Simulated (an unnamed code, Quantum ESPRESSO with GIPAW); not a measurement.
# Working through the 17O shielding tensor of SrZrO3

A GIPAW calculation (PBEsol, plane-wave PAW, Quantum ESPRESSO with GIPAW in a patched development version; no macroscopic shape term) gives this shielding tensor, in ppm and Cartesian axes, for one O site of SrZrO3 (atom 9; bound to Zr2Sr4; site symmetry 4/m):

```
   -239.54      -17.24        0.00
     17.24     -239.54        0.00
      0.00        0.00       60.66
```

The cell is the P4/mbm form of a database entry, atoms relaxed, static and at 0 K.

**Task.** Find the isotropic shielding, the principal values, span and skew, and the reduced anisotropy and asymmetry.

1. The isotropic value is a third of the trace: (-239.54 − 239.54 + 60.66) / 3 = -139.5 ppm.

2. Line positions depend to first order on the symmetric part alone, (σ + σᵀ)/2. The antisymmetric part, at most 17.2 ppm here, drops out. Less the isotropic value, the symmetric part is

```
   -100.07        0.00        0.00
      0.00     -100.07        0.00
      0.00        0.00      200.13
```

3. For this traceless matrix D, let p = tr(D²)/6 = 10013 and q = det(D)/2 = 1002001. With φ = arccos(q / p^(3/2)) / 3 = 0.00°, the eigenvalues are 2√p cos(φ + 120°·m): 200.1, -100.1 and -100.1. So σ11 = -239.5, σ22 = -239.5 and σ33 = 60.7 ppm.

4. Span Ω = σ33 − σ11 = 300.2 ppm. Skew κ = 3(σ_iso − σ22)/Ω = 1.00.

5. In the Haeberlen order, zz is the value farthest from σ_iso (60.7), yy the nearest (-239.5). The reduced anisotropy is σ_zz − σ_iso = 200.1 ppm and η = (σ_yy − σ_xx)/(σ_zz − σ_iso) = 0.00. η = 0 and κ = ±1 follow from the axis through the site.

6. From the shielding alone, a static powder pattern of a rigid site is 300.2 ppm wide, with its peak 300.2 ppm from the most shielded edge; the quadrupolar coupling of this nucleus reshapes it and can swamp it.

Wall times in the study that this comes from, which may hold more runs than are used here (PBEsol, SrZrO3, 10 atoms, k-mesh 4×4×6, cutoff 55 Ry), all on 4 MPI ranks of Arm Neoverse V1, shared host:

| program | run | wall time |
| --- | --- | --- |
| Quantum ESPRESSO's pw.x | SCF | 2.7 min |
| Quantum ESPRESSO's gipaw.x | NMR shieldings | 11 min |

Each time is that of one step. Some steps read the files of earlier runs, which need not all be listed here.

[Banner, clock, file and message-heading lines were taken out of the pw.x and gipaw.x logs.]

[Logs are printed without paths, hosts, clocks, repeated set-up lines and the standing remarks that a program may print on its own settings, such as how far it seeks lower states.]

[Hosts, paths, dates, database ids (printed as entryN), source tags and the programs' standing remarks are cut or masked in the printed files.]

[This study's Quantum ESPRESSO runs used a patched development version (8.0dev).]
